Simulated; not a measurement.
# The g tensor of RbVBr3, calculated

Aim: the g tensor that the resonance of RbVBr3 should show and the anisotropy of its spins, with the hyperfine coupling at the magnetic ion.

Program: an electronic-structure code. Level of theory: DFT, PBE+U, plane-wave PAW, PAW set soft_2, collinear spin, scalar-relativistic. Results are calculated unless marked as measured.

**1. Starting point**

It takes space group P6_3/mmc (No. 194, hexagonal). Conventional cell: a = 7.408 Å, b = 7.408 Å, c = 6.280 Å, α = 90.00°, β = 90.00°, γ = 120.00°. Rb has 12 Br at 3.70 to 3.80 Å nearest. Nearest to Br lie 2 V at 2.65 Å and 4 Rb at 3.70 to 3.80 Å. Nearest to V lie 6 Br at 2.65 Å. Farther neighbours and most contacts between anions are not listed.

Coordinates:

```cif
data_structure
_symmetry_space_group_name_H-M 'P6_3/mmc'
_symmetry_Int_Tables_number 194
_cell_length_a 7.4080
_cell_length_b 7.4080
_cell_length_c 6.2800
_cell_angle_alpha 90.000
_cell_angle_beta 90.000
_cell_angle_gamma 120.000
_cell_volume 298.46
loop_
_atom_site_label
_atom_site_type_symbol
_atom_site_symmetry_multiplicity
_atom_site_Wyckoff_symbol
_atom_site_fract_x
_atom_site_fract_y
_atom_site_fract_z
_atom_site_occupancy
Rb1 Rb 2 d 0.66667 0.33333 0.25000 1
Br1 Br 6 h 0.33320 0.16660 0.75000 1
V1 V 2 a 0.00000 0.00000 0.50000 1
```

The structure is an entry of the Crystallography Open Database.

The 2 V moments of the cell that is run start parallel. In a paramagnet exchange averages the ions' tensors into one line, which the cell's tensor stands for; it tells nothing where the spins pair up instead.

**2. Ground state and spin-orbit pass**

One collinear run gives the spin density, also at the nuclei; a second pass then couples the two spin channels by spin-orbit coupling for several directions of the moment, which gives orbital moments and direction energies. U = 3 eV on V is meant to offset the tendency of semilocal functionals to spread the spin.

input.yaml reads:

```yaml
crystal:
  lattice:
    - [7.408, 0.0, 0.0]
    - [-3.704, 6.4155161912, 0.0]
    - [0.0, 0.0, 6.28]
  atoms:
    - { symbol: Rb, position: [0.6666666667, 0.3333333333, 0.25] }
    - { symbol: Rb, position: [0.3333333333, 0.6666666667, 0.75] }
    - { symbol: Br, position: [0.3331999999, 0.1666, 0.75] }
    - { symbol: Br, position: [0.1666, 0.8334, 0.25] }
    - { symbol: Br, position: [0.8334, 0.6668000001, 0.75] }
    - { symbol: Br, position: [0.6668000001, 0.8334, 0.25] }
    - { symbol: Br, position: [0.8334, 0.1666, 0.75] }
    - { symbol: Br, position: [0.1666, 0.3331999999, 0.25] }
    - { symbol: V, position: [0.0, 0.0, 0.5], spin: 3.0 }
    - { symbol: V, position: [0.0, 0.0, 0.0], spin: 3.0 }
magnetization:
  spin_polarized: true
kpoints:
  mp_grid: { grid: [3, 3, 3] }
scf:
  lower_state_search: "off"
  occupations: { method: fermi_dirac, width: 0.01 }
hamiltonian:
  xc: pbe
  hubbard: [{ species: V, l: d, u_eff: 3 }]
output:
  efg:
    contact_densities: true
    quadrupole_moments_barn: { Rb: 0.1335, Br: 0.2579, V: -0.052 }
  forces: true
  eigenstates:
    nscf_kmesh: { grid: [3, 3, 3] }
    top_band: c133
    magnetocrystalline_anisotropy:
      directions:
# [... lines on directions and stored grids left out ...]
```

Command:

```
> dft run input.yaml --threads 2 --pin off --max-ram 5120MiB --backend cpu --events-out ev --progress --plain --runs-dir out
```

Numbers of over 12 decimals in the logs are rounded to 6 here.

Output:

```text
[...]
Rb: output.efg is read without spin–orbit coupling, which moves field gradients at and beside such atoms by some per cent and up to a factor of two; PAW files take it under magnetization.noncollinear and magnetization.spin_orbit
Engine: dft, x86_64-unknown-linux-gnu
Pseudopotentials: kind: paw
Pseudopotential: Rb, paw, valence charge 9, recommended cutoff 420 eV (normal), Rb.paw
Pseudopotential: Br, paw, valence charge 7, recommended cutoff 420 eV (normal), Br.paw
Pseudopotential: V, paw, valence charge 13, recommended cutoff 420 eV (normal), V.paw
Functional definition: PBE
  parameter kappa = 0.804
  parameter beta = 0.066725
  exchange = pbe_x(kappa = kappa, mu = beta*pi^2/3)
  correlation = pbe_c(beta = beta)
Crystal: 10 atoms, lattice volume = 298.464 Å³
Basis set: ecut = 420 eV, 5829 PW (Γ), exchange–correlation on 100×100×90 points (8 copies of the dense FFT grid, shifted against one another)
Bands: 56, of which v1, the nominal top of the filled ones, is band 43 counted from 1 (42 counted from 0)
Symmetry: 24 space group operations
Space group: P63/mmc (ITA 194), of the structure as read, at distance tolerance 6.7e-5 Å
Magnetic group: BNS 194.263 (UNI 1493), of the structure as read, at distance tolerance 6.7e-5 Å
k-points: 6 of 27
Non-local potential: Rb, projectors of the file, l = 0: 3, l = 1: 2, l = 2: 2
Non-local potential: Br, projectors of the file, l = 0: 2, l = 1: 2, l = 2: 2
Non-local potential: V, projectors of the file, l = 0: 3, l = 1: 2, l = 2: 3, l = 3: 1
PAW form: soft (Blöchl's): semilocal exchange-correlation on the pseudo side does not see the compensation charge
PAW one-centre angular grid: Rb, 110 points (default); XC on 64 Gauss nodes
PAW one-centre angular grid: Br, 110 points (default); XC on 64 Gauss nodes
PAW one-centre angular grid: V, 590 points (default); XC on 64 Gauss nodes
Initial density: superposition of atomic densities (chi_scale 0.1, normalization cell, long waves kept (reshape's long-wave potential 0.00 eV rms))
Starting moments: Σ|m| = 6 μB on 2 of 10 sites
Initial wavefunctions: pseudopotential atomic-orbital guess
Functional: x = pbe(κ = 0.804, μ = 0.219515), c = pbe(β = 0.066725)
SCF iter   1: F=—  HF=-29076.655328 eV  |F-HF|=—  |Δ(HF+E_count)|=         —  Δρ=8.73e-2 (↑8.73e-2 ↓3.37e-2)  dr2=7.89e1  dr2_m=2.24e0  M=6.000 μB ∫|m|=8.986 μB  β_m=0.30  ethr=3.10e-3  ⟨swp⟩=10.8  Hψ=3188  notcnv=0
preconditioner: auto → Resta (q_TF=auto, 2.217 Å⁻¹)  ε∞=4.4  [insulator: Δε(μ)=0.139 eV  Ē_g=9.495 eV  σ=0.010 eV  W_gap=1.00  n_scr=58 (ndim 8)  ℏωp=17.5 eV  f_vac=0.000  D(μ)=0.04/eV (n_scr^D=0)  ε∞_Penn≈4.4]
spin=Collinear: Resta preconditioning applied to the charge; magnetization (m = ρ↑ − ρ↓) channel mixes plain (no charge-response kernel on spin).
SCF iter   2: F=—  HF=-29067.252644 eV  |F-HF|=—  |Δ(HF+E_count)|=    9.40e0  Δρ=2.61e-2 (↑2.61e-2 ↓8.90e-3)  dr2=2.07e0  dr2_m=4.21e-1  M=6.000 μB ∫|m|=6.835 μB  β_m=0.30  ethr=3.10e-3  ⟨swp⟩=4.3  Hψ=1605  notcnv=0  defer=64
SCF iter   3: F=—  HF=-29067.713423 eV  |F-HF|=—  |Δ(HF+E_count)|=   4.61e-1  Δρ=1.81e-2 (↑1.81e-2 ↓6.33e-3)  dr2=1.01e0  dr2_m=2.27e-1  M=6.000 μB ∫|m|=6.778 μB  β_m=0.30  ethr=2.41e-3  ⟨swp⟩=2.9  Hψ=897  notcnv=0  defer=67
Mixer restart at iter 3: flushing history
spin-set hold released at iteration 3 (the charge has settled, or the pull on large starting moments outlasts its swing): the magnetisation degrees of freedom join the quasi-Newton model from the next iteration; the mixer history was flushed
SCF iter   4: F=—  HF=-29068.075362 eV  |F-HF|=—  |Δ(HF+E_count)|=   3.62e-1  Δρ=1.32e-2 (↑1.32e-2 ↓4.68e-3)  dr2=5.57e-1  dr2_m=1.26e-1  M=6.000 μB ∫|m|=6.687 μB  β_m=0.65  ethr=1.18e-3  ⟨swp⟩=2.8  Hψ=801  notcnv=0  defer=71
SCF iter   5: F=—  HF=-29068.635318 eV  |F-HF|=—  |Δ(HF+E_count)|=   5.60e-1  Δρ=2.67e-3 (↑2.67e-3 ↓1.28e-3)  dr2=5.02e-2  dr2_m=4.89e-3  M=6.000 μB ∫|m|=6.386 μB  β_m=0.76  ethr=6.48e-4  ⟨swp⟩=3.8  Hψ=1353  notcnv=0  defer=78
SCF iter   6: F=—  HF=-29068.640500 eV  |F-HF|=—  |Δ(HF+E_count)|=   5.18e-3  Δρ=1.57e-3 (↑1.57e-3 ↓8.34e-4)  dr2=1.78e-2  dr2_m=7.25e-4  M=6.000 μB ∫|m|=6.349 μB  β_m=0.68  ethr=5.84e-5  ⟨swp⟩=3.8  Hψ=1392  notcnv=0  defer=74
SCF iter   7: F=—  HF=-29068.638313 eV  |F-HF|=—  |Δ(HF+E_count)|=   2.19e-3  Δρ=2.95e-4 (↑2.95e-4 ↓2.90e-4)  dr2=1.57e-3  dr2_m=5.02e-5  M=6.000 μB ∫|m|=6.331 μB  β_m=0.84  ethr=2.07e-5  ⟨swp⟩=3.3  Hψ=1360  notcnv=0  defer=75
SCF iter   8: F=—  HF=-29068.638940 eV  |F-HF|=—  |Δ(HF+E_count)|=   6.27e-4  Δρ=1.20e-4 (↑1.20e-4 ↓6.21e-5)  dr2=1.37e-4  dr2_m=5.03e-6  M=6.000 μB ∫|m|=6.320 μB  β_m=0.92  ethr=1.83e-6  ⟨swp⟩=2.6  Hψ=1056  notcnv=0  defer=76
SCF iter   9: F=—  HF=-29068.638997 eV  |F-HF|=—  |Δ(HF+E_count)|=   5.68e-5  Δρ=2.55e-5 (↑2.55e-5 ↓1.79e-5)  dr2=4.47e-6  dr2_m=2.83e-7  M=6.000 μB ∫|m|=6.319 μB  β_m=0.96  ethr=1.59e-7  ⟨swp⟩=2.0  Hψ=968  notcnv=0  defer=76
SCF iter  10: F=—  HF=-29068.638899 eV  |F-HF|=—  |Δ(HF+E_count)|=   9.83e-5  Δρ=6.07e-6 (↑6.07e-6 ↓2.71e-6)  dr2=1.27e-7  dr2_m=2.81e-8  M=6.000 μB ∫|m|=6.319 μB  β_m=0.98  ethr=5.19e-9  ⟨swp⟩=2.0  Hψ=1093  notcnv=0  defer=76
iter 11 met the thresholds in force, and the SCF goes on: an eigenvalue changes by 0.16 meV, over its tolerance of 0.06 meV (output.eigenvalues, Limitations)
SCF iter  11: F=-29068.638899 eV  HF=-29068.638899 eV  |F-HF|=1.21e-8  |Δ(HF+E_count)|=   2.42e-7  Δρ=1.97e-6 (↑1.97e-6 ↓5.87e-7)  dr2=1.31e-8  dr2_m=2.87e-9  M=6.000 μB ∫|m|=6.320 μB  β_m=0.99  ethr=1.16e-10  ⟨swp⟩=20.1  Hψ=5592  notcnv=0
iter 12 met the thresholds in force, and the SCF goes on: an eigenvalue changes by 0.07 meV, over its tolerance of 0.05 meV (output.eigenvalues, Limitations)
SCF iter  12: F=-29068.638899 eV  HF=-29068.638899 eV  |F-HF|=5.75e-10  |Δ(HF+E_count)|=   2.57e-8  Δρ=6.32e-7 (↑6.32e-7 ↓1.82e-7)  dr2=1.37e-9  dr2_m=3.22e-10  M=6.000 μB ∫|m|=6.320 μB  β_m=1.00  ethr=1.52e-11  ⟨swp⟩=5.9  Hψ=3853  notcnv=0
Mixer restart at iter 12: flushing history
SCF iter  13: F=-29068.638899 eV  HF=-29068.638899 eV  |F-HF|=4.93e-9  |Δ(HF+E_count)|=   2.75e-9  Δρ=5.12e-7 (↑5.12e-7 ↓3.18e-7)  dr2=5.66e-9  dr2_m=1.07e-10  M=6.000 μB ∫|m|=6.320 μB  ethr=1.59e-12  ⟨swp⟩=5.0  Hψ=3492  notcnv=0
SCF 1 converged in 13 iterations: F = -29068.638899 eV  dr2 = 5.66e-9
  greatest PAW one-centre occupation: 1.000 electrons in one spin orbital (limit 2), on the V atom at site 9 (counted from 0), in its partial waves of l = 1
NSCF: frozen V_eff on 6 k-points
Magnetocrystalline anisotropy: 0 of 6 k-points coupled
Magnetocrystalline anisotropy: 6 of 6 k-points coupled
SCF converged after 13 iterations
an eigenvalue changed by more than its tolerance at an iteration that met the thresholds in force, so the SCF went on 2 times, its first undamped step at iteration 12: the last check found none over its tolerance
Magnetization: 6.0000 μB (46.0000 up, 40.0000 down)
Absolute magnetization: 6.3133 μB (∫|ρ↑−ρ↓|, with the PAW one-centre terms)
Spin contamination: 0.0318 ħ² per cell (⟨S²⟩ above its minimum at these occupations)
Per-site moments (μB) at R_I (Å): [(0.00107193, 1.527900), (0.00107193, 1.527900), (-0.00985593, 1.094054), (-0.00985593, 1.094054), (-0.00985593, 1.094054), (-0.00985593, 1.094054), (-0.00985593, 1.094054), (-0.00985593, 1.094054), (2.585612, 1.094054), (2.585612, 1.094054)]
Free energy (F): -29068.638899 eV
Harris-Foulkes:  -29068.638899 eV  (|F-HF|=4.93e-9)
Internal energy: -29068.638899 eV  (E = F + TS)
E sigma→0 (E₀):  -29068.638899 eV
Fermi energy:    6.159964 eV
[...]
--- Forces (eV/Å), atoms counted from 1 ---
  atom   1  Rb     0.00000000    -0.00000000     0.00000000
  atom   2  Rb    -0.00000000     0.00000000     0.00000000
  atom   3  Br     0.01017248     0.00587308     0.00000000
  atom   4  Br     0.01017248    -0.00587308     0.00000000
  atom   5  Br    -0.00000000    -0.01174617     0.00000000
  atom   6  Br    -0.01017248    -0.00587308     0.00000000
  atom   7  Br    -0.01017248     0.00587308     0.00000000
  atom   8  Br    -0.00000000     0.01174617     0.00000000
  atom   9  V     -0.00000000    -0.00000000    -0.00000000
  atom  10  V      0.00000000    -0.00000000     0.00000000
  max |Σ_I F_I| component: 8.67e-18 eV/Å
--- PAW observables at the nuclei: V_zz in 10²¹ V/m², potentials from the cell's mean, atoms counted from 1 ---
[...]
atom   3  Br V_zz =   -13.306735   η = 0.6579   by run symmetry: allowed   C_q = -82.9807 MHz
            electrostatic potential = -4906.871949 V   contact ρ = 293238.880425 e/Å³   contact ρ_s (e/Å³): all electrons +0.077822, valence +0.098593
  atom   4  Br V_zz =   -13.306735   η = 0.6579   by run symmetry: allowed   C_q = -82.9807 MHz
            electrostatic potential = -4906.871949 V   contact ρ = 293238.880425 e/Å³   contact ρ_s (e/Å³): all electrons +0.077822, valence +0.098593
[...]
atom   6  Br V_zz =   -13.306735   η = 0.6579   by run symmetry: allowed   C_q = -82.9807 MHz
            electrostatic potential = -4906.871949 V   contact ρ = 293238.880425 e/Å³   contact ρ_s (e/Å³): all electrons +0.077822, valence +0.098593
  atom   7  Br V_zz =   -13.306735   η = 0.6579   by run symmetry: allowed   C_q = -82.9807 MHz
            electrostatic potential = -4906.871949 V   contact ρ = 293238.880425 e/Å³   contact ρ_s (e/Å³): all electrons +0.077822, valence +0.098593
[...]
atom   9  V  V_zz =    -0.657980   η = 0.0000   by run symmetry: allowed   C_q = +0.8273 MHz
            electrostatic potential = -2687.689230 V   contact ρ = 65990.078711 e/Å³   contact ρ_s (e/Å³): all electrons -2.091196, valence +2.153460
  atom  10  V  V_zz =    -0.657980   η = 0.0000   by run symmetry: allowed   C_q = +0.8273 MHz
            electrostatic potential = -2687.689230 V   contact ρ = 65990.078711 e/Å³   contact ρ_s (e/Å³): all electrons -2.091196, valence +2.153460
--- Band table (eV; the first three rows and the last of 12) ---
[...]
Occupation matrices written to <dir>
```

It took 41 s on 2 threads of AMD EPYC 9R45, shared host; peak memory 1.1 GiB.

The cell carries 6.00 μB, S = 3/2 on each ion. V (atom 10) has 6 Br at 2.65 Å round it and 2.59 μB in its sphere.

Energies and orbital moments by direction:

```
direction  energy (meV)  orbital moment (μB)  on atom 9 (μB)
  [1 0 0]        0.0000              -0.0284         -0.0121
  [0 1 0]        0.0000              -0.0284         -0.0121
  [0 0 1]       -0.1088              -0.0375         -0.0169
  [1 1 0]        0.0000              -0.0284         -0.0121
  [1 0 1]       -0.0544              -0.0330         -0.0145
  [0 1 1]       -0.0544              -0.0330         -0.0145
  [1 1 1]       -0.0363              -0.0314         -0.0137
```

With g(n) = 2.0023 + L(n)/S, L and S summed over the cell's ions (S = 3), fitted to a symmetric tensor and averaged over the point group, the principal values are:

```
     g  axis x  axis y  axis z
1.9898    0.00    0.00    1.00
1.9928    0.00    1.00    0.00
1.9929    1.00    0.00    0.00
```

The direction energies per ion, fitted to a tensor and divided by S(S − 1/2), give D = -0.292 cm⁻¹ (-8.77 GHz).

Contact couplings, A_iso = (4μ₀/3h) μB g_N μN ρ_s(0)/2S, with the ion's S:

```
atom  nucleus  atoms with this value  A_iso (MHz)
   9      ⁵¹V                      2       -121.5
   3     ⁸¹Br                      6          4.7
   1     ⁸⁷Rb                      2          3.3
```

The ion's own value rests on core polarisation and comes out too small in this program at this level.

**3. Levels and settings side by side**

No level is known beforehand to be right for these quantities, so the functional, U and numerical settings are varied. All functionals run on PAW datasets made for PBE. Left out: LDA, where the moment isn't a whole number.

Times are on 2 threads of AMD EPYC 9R45, shared host.

```
                        run   mesh  time  moment (μB)      g₁      g₂      g₃  D (MHz)  A_iso ⁵¹V (MHz)  A_iso ⁸¹Br (MHz)
               PBE+U V 3 eV  3×3×3  41 s         3.00  1.9898  1.9928  1.9929    -8767           -121.5               4.7
                        PBE  3×3×3  41 s         3.00  1.9949  1.9988  1.9988   -19725           -120.0               8.0
PBE+U V 3 eV, cutoff 350 eV  3×3×3  38 s         3.00  1.9900  1.9930  1.9930    -8766           -121.4               4.6
            PBEsol+U V 3 eV  3×3×3  40 s         3.00  1.9888  1.9923  1.9923   -11264           -123.1              -0.6
```

**4. Results**

| Item | Value |
| --- | --- |
| spin | S = 3/2 on V (as for V²⁺ d³), 6 Br at 2.65 Å |
| g | ⊥ 1.9928, ∥ 1.9898 |
| D | -0.292 cm⁻¹ (-8.77 GHz) |
| A_iso on V, atom 9 | -121.5 MHz (⁵¹V) |
| A_iso on Br, atom 3 | 4.7 MHz (⁸¹Br), unsettled: -0.6 to 8.0 over the runs |
| A_iso on Rb, atom 1 | 3.3 MHz (⁸⁷Rb), unsettled: 3.3 to 5.5 over the runs |

**Reading.** As a paramagnet of local spins, RbVBr3 has S = 3/2 on each ion and g = ⊥ 1.9928, ∥ 1.9898, with D = -0.292 cm⁻¹ (-8.77 GHz) (PBE+U V 3 eV); the run puts the contact coupling on V at -121 MHz. The shift is negative: in a shell less than half full the orbital moment opposes the spin. D < 0: the spin prefers the main axis. The mean g shift is -0.005 at U = 0 eV and -0.010 at U = 3 eV. The run with cutoff 350 eV moves g by 0.0002. Over the levels the principal g values move by up to 0.0065. Over the levels whose D holds up it spans -0.658 cm⁻¹ (-19.7 GHz) to -0.292 cm⁻¹ (-8.77 GHz). Orbital moments are counted in the atomic spheres alone. The contact coupling of a d ion comes from core polarisation, which the runs underestimate, at times by more than half, by the functional and perhaps by the program's treatment of the core; the orbital part of the hyperfine coupling isn't included. The parallel pattern is a device, not a claim about the crystal's order. In it the couplings also hold the fields sent by neighbouring ions, which cancel in part in other patterns, so they aren't those of a dilute ion. In a concentrated magnet the direction energies also hold anisotropic exchange, and the dipolar anisotropy, which can be as large as this, is left out, so the crystal's easy axis can differ.

[Logs are printed without paths, hosts, clocks, repeated set-up lines and the standing remarks that a program may print on its own settings, such as how far it seeks lower states.]

[Hosts, paths, dates, database ids (printed as entryN), source tags and the programs' standing remarks are cut or masked in the printed files.]

[A later check with an all-electron program, on Mn²⁺ in one crystal, gave about the same coupling, so for Mn the shortfall against experiment is probably not the program's treatment of the core; other ions were not checked so.]
